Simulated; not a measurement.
# Charge state 0 of Si_Zn in ZnO (P6_3mc)

Aim: the structure, spin and electronic states of Si_Zn in ZnO (P6_3mc) with charge 0. The model is a cell of 72 host atoms with 1 Zn taken out and 1 Si put in.

Calculated with an electronic-structure code; plane-wave PAW DFT, r2SCAN; relaxation and single points of a defect supercell.

## (1) Starting point

The cell holds 72 atoms: 35 Zn, 36 O and 1 Si. Its edges and angles: a = 9.705 Å, b = 9.705 Å, c = 10.424 Å, α = 90.0°, β = 90.0°, γ = 120.0°. It derives from ZnO (space group P6_3mc). Nearest the centre at fractional (0.444, 0.556, 0.500): Si38 at 0.00 Å, O11 at 1.97 Å, O43 at 1.97 Å, O35 at 1.97 Å, O40 at 1.98 Å, Zn41 at 3.21 Å, Zn9 at 3.21 Å, Zn13 at 3.21 Å.

Known beforehand: the electronic dielectric constant, (5.30, 5.30, 5.34), and the static one, (10.07, 10.07, 10.93), from a response run on this crystal (DFPT, PBEsol) at that run's own cell.

The cell's shortest repeat is 9.7 Å.

The total moment is held at 2 μB.

## (2) Relaxing the atoms, r2SCAN

Each atom starts 0.05 Å or so off its site in a random direction: a symmetric start keeps its symmetry, and would miss off-centre moves and Jahn–Teller distortions. Forces are taken at one point at (¼, ¼, ¼). The moment is locked at 2 μB to get this spin state; other moments, where tried, are runs of their own.

Input file q0_M2.relax/input.yaml:

```yaml
crystal:
  lattice:
    - [9.70468648, 0.0, 0.0]
    - [-4.85234324, 8.40450503, 0.0]
    - [0.0, 0.0, 10.424417]
  atoms:
    - { symbol: Zn, position: [0.22222222, 0.11111111, 0.25020876] }
    - { symbol: Zn, position: [0.11111111, 0.22222222, 0.00020876] }
    - { symbol: O, position: [0.22222222, 0.11111111, 0.43994624] }
    - { symbol: O, position: [0.11111111, 0.22222222, 0.18994624] }
    - { symbol: Zn, position: [0.22222222, 0.11111111, 0.75020876] }
    - { symbol: Zn, position: [0.11111111, 0.22222222, 0.50020876] }
    - { symbol: O, position: [0.22222222, 0.11111111, 0.93994624] }
    - { symbol: O, position: [0.11111111, 0.22222222, 0.68994624] }
    - { symbol: Zn, position: [0.22222222, 0.44444444, 0.25020876] }
    - { symbol: Zn, position: [0.11111111, 0.55555556, 0.00020876] }
    - { symbol: O, position: [0.22222222, 0.44444444, 0.43994624] }
    - { symbol: O, position: [0.11111111, 0.55555556, 0.18994624] }
    - { symbol: Zn, position: [0.22222222, 0.44444444, 0.75020876] }
    - { symbol: Zn, position: [0.11111111, 0.55555556, 0.50020876] }
    - { symbol: O, position: [0.22222222, 0.44444444, 0.93994624] }
    - { symbol: O, position: [0.11111111, 0.55555556, 0.68994624] }
    - { symbol: Zn, position: [0.22222222, 0.77777778, 0.25020876] }
    - { symbol: Zn, position: [0.11111111, 0.88888889, 0.00020876] }
    - { symbol: O, position: [0.22222222, 0.77777778, 0.43994624] }
    - { symbol: O, position: [0.11111111, 0.88888889, 0.18994624] }
    - { symbol: Zn, position: [0.22222222, 0.77777778, 0.75020876] }
    - { symbol: Zn, position: [0.11111111, 0.88888889, 0.50020876] }
    - { symbol: O, position: [0.22222222, 0.77777778, 0.93994624] }
    - { symbol: O, position: [0.11111111, 0.88888889, 0.68994624] }
    - { symbol: Zn, position: [0.55555556, 0.11111111, 0.25020876] }
    - { symbol: Zn, position: [0.44444444, 0.22222222, 0.00020876] }
    - { symbol: O, position: [0.55555556, 0.11111111, 0.43994624] }
    - { symbol: O, position: [0.44444444, 0.22222222, 0.18994624] }
    - { symbol: Zn, position: [0.55555556, 0.11111111, 0.75020876] }
    - { symbol: Zn, position: [0.44444444, 0.22222222, 0.50020876] }
    - { symbol: O, position: [0.55555556, 0.11111111, 0.93994624] }
    - { symbol: O, position: [0.44444444, 0.22222222, 0.68994624] }
    - { symbol: Zn, position: [0.55555556, 0.44444444, 0.25020876] }
    - { symbol: Zn, position: [0.44444444, 0.55555556, 0.00020876] }
    - { symbol: O, position: [0.55555556, 0.44444444, 0.43994624] }
    - { symbol: O, position: [0.44444444, 0.55555556, 0.18994624] }
    - { symbol: Zn, position: [0.55555556, 0.44444444, 0.75020876] }
    - { symbol: Si, position: [0.44444444, 0.55555556, 0.50020876] }
    - { symbol: O, position: [0.55555556, 0.44444444, 0.93994624] }
    - { symbol: O, position: [0.44444444, 0.55555556, 0.68994624] }
    - { symbol: Zn, position: [0.55555556, 0.77777778, 0.25020876] }
    - { symbol: Zn, position: [0.44444444, 0.88888889, 0.00020876] }
    - { symbol: O, position: [0.55555556, 0.77777778, 0.43994624] }
    - { symbol: O, position: [0.44444444, 0.88888889, 0.18994624] }
    - { symbol: Zn, position: [0.55555556, 0.77777778, 0.75020876] }
    - { symbol: Zn, position: [0.44444444, 0.88888889, 0.50020876] }
    - { symbol: O, position: [0.55555556, 0.77777778, 0.93994624] }
    - { symbol: O, position: [0.44444444, 0.88888889, 0.68994624] }
    - { symbol: Zn, position: [0.88888889, 0.11111111, 0.25020876] }
    - { symbol: Zn, position: [0.77777778, 0.22222222, 0.00020876] }
    - { symbol: O, position: [0.88888889, 0.11111111, 0.43994624] }
    - { symbol: O, position: [0.77777778, 0.22222222, 0.18994624] }
    - { symbol: Zn, position: [0.88888889, 0.11111111, 0.75020876] }
    - { symbol: Zn, position: [0.77777778, 0.22222222, 0.50020876] }
    - { symbol: O, position: [0.88888889, 0.11111111, 0.93994624] }
    - { symbol: O, position: [0.77777778, 0.22222222, 0.68994624] }
    - { symbol: Zn, position: [0.88888889, 0.44444444, 0.25020876] }
    - { symbol: Zn, position: [0.77777778, 0.55555556, 0.00020876] }
    - { symbol: O, position: [0.88888889, 0.44444444, 0.43994624] }
    - { symbol: O, position: [0.77777778, 0.55555556, 0.18994624] }
    - { symbol: Zn, position: [0.88888889, 0.44444444, 0.75020876] }
    - { symbol: Zn, position: [0.77777778, 0.55555556, 0.50020876] }
    - { symbol: O, position: [0.88888889, 0.44444444, 0.93994624] }
    - { symbol: O, position: [0.77777778, 0.55555556, 0.68994624] }
    - { symbol: Zn, position: [0.88888889, 0.77777778, 0.25020876] }
    - { symbol: Zn, position: [0.77777778, 0.88888889, 0.00020876] }
    - { symbol: O, position: [0.88888889, 0.77777778, 0.43994624] }
    - { symbol: O, position: [0.77777778, 0.88888889, 0.18994624] }
    - { symbol: Zn, position: [0.88888889, 0.77777778, 0.75020876] }
    - { symbol: Zn, position: [0.77777778, 0.88888889, 0.50020876] }
    - { symbol: O, position: [0.88888889, 0.77777778, 0.93994624] }
    - { symbol: O, position: [0.77777778, 0.88888889, 0.68994624] }
  host:
    repeats: [3, 3, 2]
    atoms:
      - { symbol: Zn, position: [0.66666667, 0.33333333, 0.50041752] }
      - { symbol: Zn, position: [0.33333333, 0.66666667, 0.00041752] }
      - { symbol: O, position: [0.66666667, 0.33333333, 0.87989248] }
      - { symbol: O, position: [0.33333333, 0.66666667, 0.37989248] }
basis:
  ecutwfc: 500
  xc_grid: 2
hamiltonian:
  xc: r2scan
  pseudopotentials: { kind: paw, paw: { folder: soft_1 } }
kpoints:
  mp_grid: { grid: [1, 1, 1], shift: [0.25, 0.25, 0.25] }
magnetization:
  spin_polarized: true
  initial_magnetization: 2
  spin_locking: { lock_magnetization: hard }
scf:
  occupations: { method: fixed }
  max_iter: 100
output:
  forces: true
  charged_corrections:
    epsilon: [5.3, 5.3, 5.34]
    static_epsilon: [10.07, 10.07, 10.93]
    defect_position: [0.444444, 0.555556, 0.500209]
relax:
  f_tol: 0.02
  max_steps: 80
  random_displacement: { amplitude: 0.05, seed: 1218 }
checkpoint:
  write: "../q0_M2.relax.run"
  compress: false
  write_wavefunctions: true
  write_every: 100000
```

Launch:

```console
$ dft run input.yaml --threads 4 --pin off --max-ram 15073MiB --backend cpu --events-out ev --progress --plain --runs-dir out
```

Numbers of over 12 decimals in the logs are rounded to 6 here.

The program printed:

```text
[... repeated set-up lines and file paths are left out, and long positions are rounded to six places ...]
Warning: This run holds its total moment fixed (magnetization.spin_locking.lock_magnetization: hard) and mixes its density by anderson or broyden (scf.mixing.algorithm, typed or taken by auto). [...]
Engine: dft, aarch64-unknown-linux-gnu
Pseudopotentials: kind: paw
Pseudopotential: Zn, paw, valence charge 12, recommended cutoff 500 eV (meta_gga), soft_1/Zn.paw
Pseudopotential: O, paw, valence charge 6, recommended cutoff 500 eV (meta_gga), soft_1/O.paw
Pseudopotential: Si, paw, valence charge 4, recommended cutoff 500 eV (meta_gga), soft_1/Si.paw
Functional definition: r2SCAN
  parameter k0 = 0.174
  parameter k1 = 0.065
  parameter a1 = 4.9479
  exchange = r2scan_x(k0 = k0, k1 = k1, a1 = a1)
  correlation = r2scan_c
Crystal: 72 atoms, lattice volume = 850.248 Å³
Basis set: ecut = 500 eV, 21561 PW (Γ), exchange–correlation on 144×144×160 points (8 copies of the dense FFT grid, shifted against one another)
Bands: 393, of which v1, the nominal top of the filled ones, is band 320 counted from 1 (319 counted from 0)
Symmetry: 1 space group operations
k-points: 1
Non-local potential: Zn, projectors of the file, l = 0: 2, l = 1: 2, l = 2: 3, l = 3: 1
Non-local potential: O, projectors of the file, l = 0: 2, l = 1: 2, l = 2: 1
Non-local potential: Si, projectors of the file, l = 0: 2, l = 1: 2, l = 2: 1
PAW form: soft (Blöchl's): semilocal exchange-correlation on the pseudo side does not see the compensation charge
PAW frozen core: Zn, regenerated for the run's functional (the file was generated under x = pbe(κ = 0.804, μ = 0.219515), c = pbe(β = 0.066725))
PAW frozen core: O, regenerated for the run's functional (the file was generated under x = pbe(κ = 0.804, μ = 0.219515), c = pbe(β = 0.066725))
PAW frozen core: Si, regenerated for the run's functional (the file was generated under x = pbe(κ = 0.804, μ = 0.219515), c = pbe(β = 0.066725))
PAW one-centre angular grid: Zn, 590 points (default); XC on 160 Gauss nodes
PAW one-centre angular grid: O, 302 points (default); XC on 160 Gauss nodes
PAW one-centre angular grid: Si, 302 points (default); XC on 160 Gauss nodes
Initial density: superposition of atomic densities (chi_scale 0.1, normalization cell, long waves kept (reshape's long-wave potential 0.26 eV rms))
Starting moments: Σ|m| = 2 μB on 72 of 72 sites
Initial wavefunctions: pseudopotential atomic-orbital guess
Functional: x = r2scan, c = r2scan; τ floored in thin density (d = 2e-4 eV/Å³)
SCF iter   1: F=—  HF=-137547.897354 eV  |F-HF|=—  |Δ(HF+E_count)|=         —  Δρ=6.47e-2 (↑5.98e-2 ↓6.47e-2)  dr2=7.90e1  dr2_τ=4.09e-1  dr2_m=5.82e-2  M=2.000 μB ∫|m|=2.000 μB  β_m=1.20  ethr=3.10e-3  ⟨swp⟩=5.0  Hψ=2868  notcnv=0  defer=140
preconditioner: auto → Resta (q_TF=auto, 2.602 Å⁻¹)  ε∞=5.6  [insulator: Δε(μ)=0.167 eV  Ē_g=14.976 eV  n_scr=242 (ndim 8)  ℏωp=32.2 eV  f_vac=0.000  ε∞_Penn≈5.6]
spin=Collinear: Resta preconditioning applied to the charge; magnetization (m = ρ↑ − ρ↓) channel mixes plain (no charge-response kernel on spin).
SCF iter   2: F=—  HF=-137531.328783 eV  |F-HF|=—  |Δ(HF+E_count)|=    1.66e1  Δρ=3.31e-2 (↑3.31e-2 ↓3.27e-2)  dr2=2.61e1  dr2_τ=8.86e-2  dr2_m=1.11e-2  M=2.000 μB ∫|m|=2.044 μB  β_m=1.20  ethr=3.10e-3  ⟨swp⟩=2.0  Hψ=1429  notcnv=0  defer=139  κ⁻¹=1.0e0(r=1)
SCF iter   3: F=—  HF=-137527.820676 eV  |F-HF|=—  |Δ(HF+E_count)|=    3.51e0  Δρ=8.82e-3 (↑8.82e-3 ↓8.76e-3)  dr2=2.75e0  dr2_τ=1.61e-2  dr2_m=6.13e-3  M=2.000 μB ∫|m|=2.088 μB  β_m=1.20  ethr=3.10e-3  ⟨swp⟩=3.0  Hψ=1287  notcnv=0  defer=140  κ⁻¹=1.9e-2(r=2)
SCF iter   4: F=—  HF=-137527.311059 eV  |F-HF|=—  |Δ(HF+E_count)|=   5.10e-1  Δρ=4.72e-3 (↑4.50e-3 ↓4.72e-3)  dr2=5.63e-1  dr2_τ=6.75e-3  dr2_m=3.68e-3  M=2.000 μB ∫|m|=2.097 μB  β_m=1.20  ethr=4.30e-4  ⟨swp⟩=2.5  Hψ=1468  notcnv=0  defer=142  κ⁻¹=8.5e-3(r=3)
SCF iter   5: F=—  HF=-137527.647664 eV  |F-HF|=—  |Δ(HF+E_count)|=   3.37e-1  Δρ=3.61e-3 (↑3.61e-3 ↓3.44e-3)  dr2=2.08e-1  dr2_τ=1.68e-3  dr2_m=4.47e-4  M=2.000 μB ∫|m|=2.101 μB  β_m=1.20  ethr=8.79e-5  ⟨swp⟩=3.0  Hψ=1261  notcnv=0  defer=142  κ⁻¹=1.2e-3(r=4)
SCF iter   6: F=—  HF=-137527.777514 eV  |F-HF|=—  |Δ(HF+E_count)|=   1.30e-1  Δρ=1.73e-3 (↑1.45e-3 ↓1.73e-3)  dr2=4.94e-2  dr2_τ=3.60e-4  dr2_m=6.60e-4  M=2.000 μB ∫|m|=2.098 μB  β_m=1.20  ethr=3.25e-5  ⟨swp⟩=2.5  Hψ=1502  notcnv=0  defer=142  κ⁻¹=4.3e-4(r=5)
SCF iter   7: F=—  HF=-137527.763695 eV  |F-HF|=—  |Δ(HF+E_count)|=   1.38e-2  Δρ=6.06e-4 (↑6.06e-4 ↓5.55e-4)  dr2=7.29e-3  dr2_τ=6.03e-5  dr2_m=1.12e-4  M=2.000 μB ∫|m|=2.098 μB  β_m=1.20  ethr=7.72e-6  ⟨swp⟩=2.5  Hψ=1222  notcnv=0  defer=142  κ⁻¹=1.6e-4(r=6)
SCF iter   8: F=—  HF=-137527.759845 eV  |F-HF|=—  |Δ(HF+E_count)|=   3.85e-3  Δρ=3.39e-4 (↑3.39e-4 ↓3.36e-4)  dr2=1.77e-3  dr2_τ=1.84e-5  dr2_m=7.11e-6  M=2.000 μB ∫|m|=2.099 μB  β_m=1.20  ethr=1.14e-6  ⟨swp⟩=2.0  Hψ=1257  notcnv=0  defer=142  κ⁻¹=1.2e-5(r=7)
SCF iter   9: F=—  HF=-137527.766019 eV  |F-HF|=—  |Δ(HF+E_count)|=   6.17e-3  Δρ=2.60e-4 (↑2.60e-4 ↓2.59e-4)  dr2=9.71e-4  dr2_τ=4.90e-6  dr2_m=2.86e-6  M=2.000 μB ∫|m|=2.098 μB  β_m=1.20  ethr=2.77e-7  ⟨swp⟩=2.0  Hψ=1293  notcnv=0  defer=142  κ⁻¹=4.5e-6(r=8)
[...]
relax step   6: F+E_penalty+E_count = -137531.40523559 eV  Δ(F+E_penalty+E_count) = +5.775e-2 eV  max|allowed force component| = 3.993e-1 eV/Å  Δτ_max = 0.1000 Å  (10 SCF iters, dr2 threshold 3.93e-6 eV, rejected (line search))
relax step   7: F+E_penalty+E_count = -137531.48390727 eV  Δ(F+E_penalty+E_count) = -2.092e-2 eV  max|allowed force component| = 8.180e-2 eV/Å  Δτ_max = 0.0339 Å  (12 SCF iters, accepted)
relax step   8: F+E_penalty+E_count = -137531.48889032 eV  Δ(F+E_penalty+E_count) = -4.983e-3 eV  max|allowed force component| = 3.220e-2 eV/Å  Δτ_max = 0.0111 Å  (8 SCF iters, dr2 threshold 4.18e-7 eV, accepted)
[...]
relax step   9: F+E_penalty+E_count = -137531.48923079 eV  Δ(F+E_penalty+E_count) = -3.405e-4 eV  max|allowed force component| = 1.326e-2 eV/Å  Δτ_max = 0.0023 Å  (8 SCF iters, accepted)
NSCF: frozen V_eff on 1 k-points
the band table was solved once a step of the walk had ended and its energy, with any forces and stress, was formed, with the checks that follow a solve (3033 applications of the Hamiltonian). They found nothing against the state; [...]
iter 1 solved again at ethr=4.76e-12 eV; its pass at ethr=3.10e-3 eV (dr2=3.05e-8 eV) is discarded
SCF iter   1: F=—  HF=-137531.489231 eV  |F-HF|=—  |Δ(HF+E_count)|=         —  Δρ=1.03e-6 (↑9.02e-7 ↓1.03e-6)  dr2=3.05e-8  dr2_τ=1.68e-10  dr2_m=2.79e-10  M=2.000 μB ∫|m|=2.090 μB  β_m=1.20  ethr=4.76e-12  ⟨swp⟩=3.0  Hψ=2808  notcnv=0
SCF iter   2: F=-137531.489231 eV  HF=-137531.489231 eV  |F-HF|=7.28e-10  |Δ(HF+E_count)|=   1.89e-9  Δρ=7.08e-7 (↑6.95e-7 ↓7.08e-7)  dr2=1.86e-8  dr2_τ=7.49e-11  dr2_m=1.68e-11  M=2.000 μB ∫|m|=2.090 μB  ethr=4.76e-12  ⟨swp⟩=2.0  Hψ=1434  notcnv=0
SCF 10 converged in 2 iterations: F = -137531.489231 eV  dr2 = 1.86e-8
NSCF: frozen V_eff on 1 k-points
the band table was solved once a step of the walk had ended and its energy, with any forces and stress, was formed, with the checks that follow a solve (2224 applications of the Hamiltonian). They found nothing against the state; [...]
SCF converged after 2 iterations
Stability not checked: this state was not tested for a lower state beside it, because the mixer in use, unlike msr1, does not test its closes by its own steps (another_mixer; see scf.mixing.algorithm and scf.lower_state_search)
Magnetization: 2.0000 μB (321.0000 up, 319.0000 down)
Absolute magnetization: 2.1197 μB (∫|ρ↑−ρ↓|, with the PAW one-centre terms)
Spin contamination: 0.0008 ħ² per cell (⟨S²⟩ above its minimum at these occupations)
Per-site moments (μB) at R_I (Å): [(0.00158822, 0.807865), (0.00290275, 0.810708), (0.020992, 0.802829), [... 69 left out ...]
Free energy (F): -137531.489231 eV
Harris-Foulkes:  -137531.489231 eV  (|F-HF|=7.28e-10)
Internal energy: -137531.489231 eV  (E = F + TS)
E sigma→0 (E₀):  -137531.489231 eV
Fermi energy:    9.787411 (↑ 10.131849, ↓ 6.733880) eV
--- Per-component energies (eV) ---
  E_band       = 805.817666
  E_kinetic    = 11246.680654
  E_local      = -78604.699472  (includes V_loc(G=0)·N_el)
  E_nonlocal   = 30993.325528
  E_hartree    = 29678.948726
  E_xc         = -5031.475362
  E_vxc        = -5491.627959  (∫ρ·V_xc dr)
  E_paw        = -73600.700488  (= ΣΔE_a)
  E_vpaw       = -17019.121709  (= ΣTr[D̂ρ^β])
  E_aug_tail   = 0.011752  (compensation charges beyond the density's cutoff)
  E_vtau       = 323.351158  (kinetic-family band-sum trace: ∫τ·v_τ [+ j·A + Jᵃ·Aᵃ] dr)
  E_ewald      = -52205.962665
  E_core_change = -7.617904  (= ΣΔE_core)
  E_smearing   = -0.000000  (= −TS)
  E_closure    = 0.000000  (closes the sum)
  Σ components = -137531.489231   (vs F -137531.489231, Δ=0.00e0)
--- Forces (eV/Å), atoms counted from 1 ---
  atom   1  Zn     0.00352190    -0.00097632     0.00014760
  atom   2  Zn     0.00010410     0.00146494     0.00125507
  [... 6 atoms left out ...]
  atom   9  Zn    -0.00083319     0.00325872     0.00207681
  [... 1 atom left out ...]
  atom  11  O     -0.00356930    -0.01324312    -0.00153603
  [... 1 atom left out ...]
  atom  13  Zn    -0.00142412    -0.00139557     0.00074451
  [... 19 atoms left out ...]
  atom  33  Zn     0.00195993    -0.00149066     0.00697112
  [... 1 atom left out ...]
  atom  35  O     -0.00214637     0.00066752    -0.00730282
  [... 2 atoms left out ...]
  atom  38  Si     0.00090307     0.00716124     0.00558831
  [... 1 atom left out ...]
  atom  40  O     -0.00357137     0.00229234     0.00198802
  atom  41  Zn    -0.00338092     0.00107199     0.00102140
  [... 1 atom left out ...]
  atom  43  O      0.01024611     0.00037371    -0.00120236
  [... 1 atom left out ...]
  atom  45  Zn    -0.00009035    -0.00190200    -0.00018671
  [... 27 atoms left out ...]
  max |Σ_I F_I| component: 8.40e-4 eV/Å
--- Band table (eV) ---
  k-point 0 ↑: bands = ["-14.0072", "-12.8567", "-12.8173", "-12.8068", [... 385 left out ...] "17.5775", "17.7279", "17.7544", "17.7980"]
  k-point 0 ↓: bands = ["-13.9645", "-12.8162", "-12.7628", "-12.7610", [... 385 left out ...] "17.6460", "17.7900", "17.8192", "17.8581"]
--- Relaxed structure (9 steps of the walk, 7 accepted, 0 SCFs on fresh bases) ---
  F+E_penalty+E_count = -137531.48923079 eV   max|allowed force component| = 1.326e-2 eV/Å
  atoms:
    - { symbol: Zn, position: [0.222038, 0.110141, 0.249495] }
    - { symbol: Zn, position: [0.110839, 0.222317, 0.000810] }
    [... 6 atoms left out ...]
    - { symbol: Zn, position: [0.222989, 0.444839, 0.246479] }
    [... 1 atom left out ...]
    - { symbol: O, position: [0.260043, 0.460793, 0.448826] }
    [... 1 atom left out ...]
    - { symbol: Zn, position: [0.216887, 0.441751, 0.749819] }
    [... 19 atoms left out ...]
    - { symbol: Zn, position: [0.555678, 0.445028, 0.246185] }
    [... 1 atom left out ...]
    - { symbol: O, position: [0.540021, 0.460616, 0.449717] }
    [... 2 atoms left out ...]
    - { symbol: Si, position: [0.446098, 0.553854, 0.501557] }
    [... 1 atom left out ...]
    - { symbol: O, position: [0.446076, 0.553540, 0.661079] }
    - { symbol: Zn, position: [0.555228, 0.777115, 0.246857] }
    [... 1 atom left out ...]
    - { symbol: O, position: [0.539263, 0.740312, 0.449673] }
    [... 1 atom left out ...]
    - { symbol: Zn, position: [0.557692, 0.782581, 0.749292] }
    [... 27 atoms left out ...]
```

Wall time 14 min (4 threads of Arm Neoverse V1, shared host); peak memory 5 GiB; 54 min of CPU time.

Step by step:

```tsv
step	energy less that of the first step (eV)	largest force component (eV/Å)
1	0.0000	2.3495
2	-1.2251	2.4909
3	-3.3127	2.1679
4	-3.0943	4.5621
5	-3.6959	0.2509
6	-3.6381	0.3993
7	-3.7168	0.0818
8	-3.7218	0.0322
9	-3.7221	0.0133
```

Relaxation steps 4, 6 were tried and not accepted.

The atoms that moved most (Å, from the sites as typed, ahead of the random displacement, the mean shift of all atoms taken out):

```tsv
atom	dx	dy	dz	length
O11	0.283	0.140	0.092	0.329
O43	0.019	-0.313	0.101	0.329
O40	0.021	-0.015	-0.302	0.303
O35	-0.234	0.138	0.101	0.290
Zn62	0.032	0.035	0.023	0.053
Zn13	-0.043	-0.020	-0.005	0.048
Zn37	0.038	-0.021	0.019	0.048
Zn30	-0.014	-0.041	0.020	0.047
```

The largest force component ends at 0.0133 eV/Å, within the tolerance of 0.02 eV/Å. The energy fell by 3.72 eV, counted from the randomly displaced start.

Neighbours of Si38 at the end:

```tsv
atom	distance (Å)
O11	1.658
O43	1.658
O40	1.663
O35	1.663
Zn45	3.220
Zn37	3.223
Zn13	3.226
Zn33	3.234
Zn30	3.243
Zn62	3.247
O36	3.248
Zn41	3.251
Zn9	3.254
Zn6	3.259
Zn70	3.262
Zn46	3.277
```

(Continued in part 2 of 2.)

[Logs are printed without paths, hosts, clocks, repeated set-up lines and the standing remarks that a program may print on its own settings, such as how far it seeks lower states.]

[Hosts, paths, dates, database ids (printed as entryN), source tags and the programs' standing remarks are cut or masked in the printed files.]

[A defect's name tells the site on which it was built; relaxed atoms can leave that site.]

[For some hosts the program warned that the k-mesh of the response run may be too coarse for force constants and the static dielectric constant; such warnings are not shown here.]
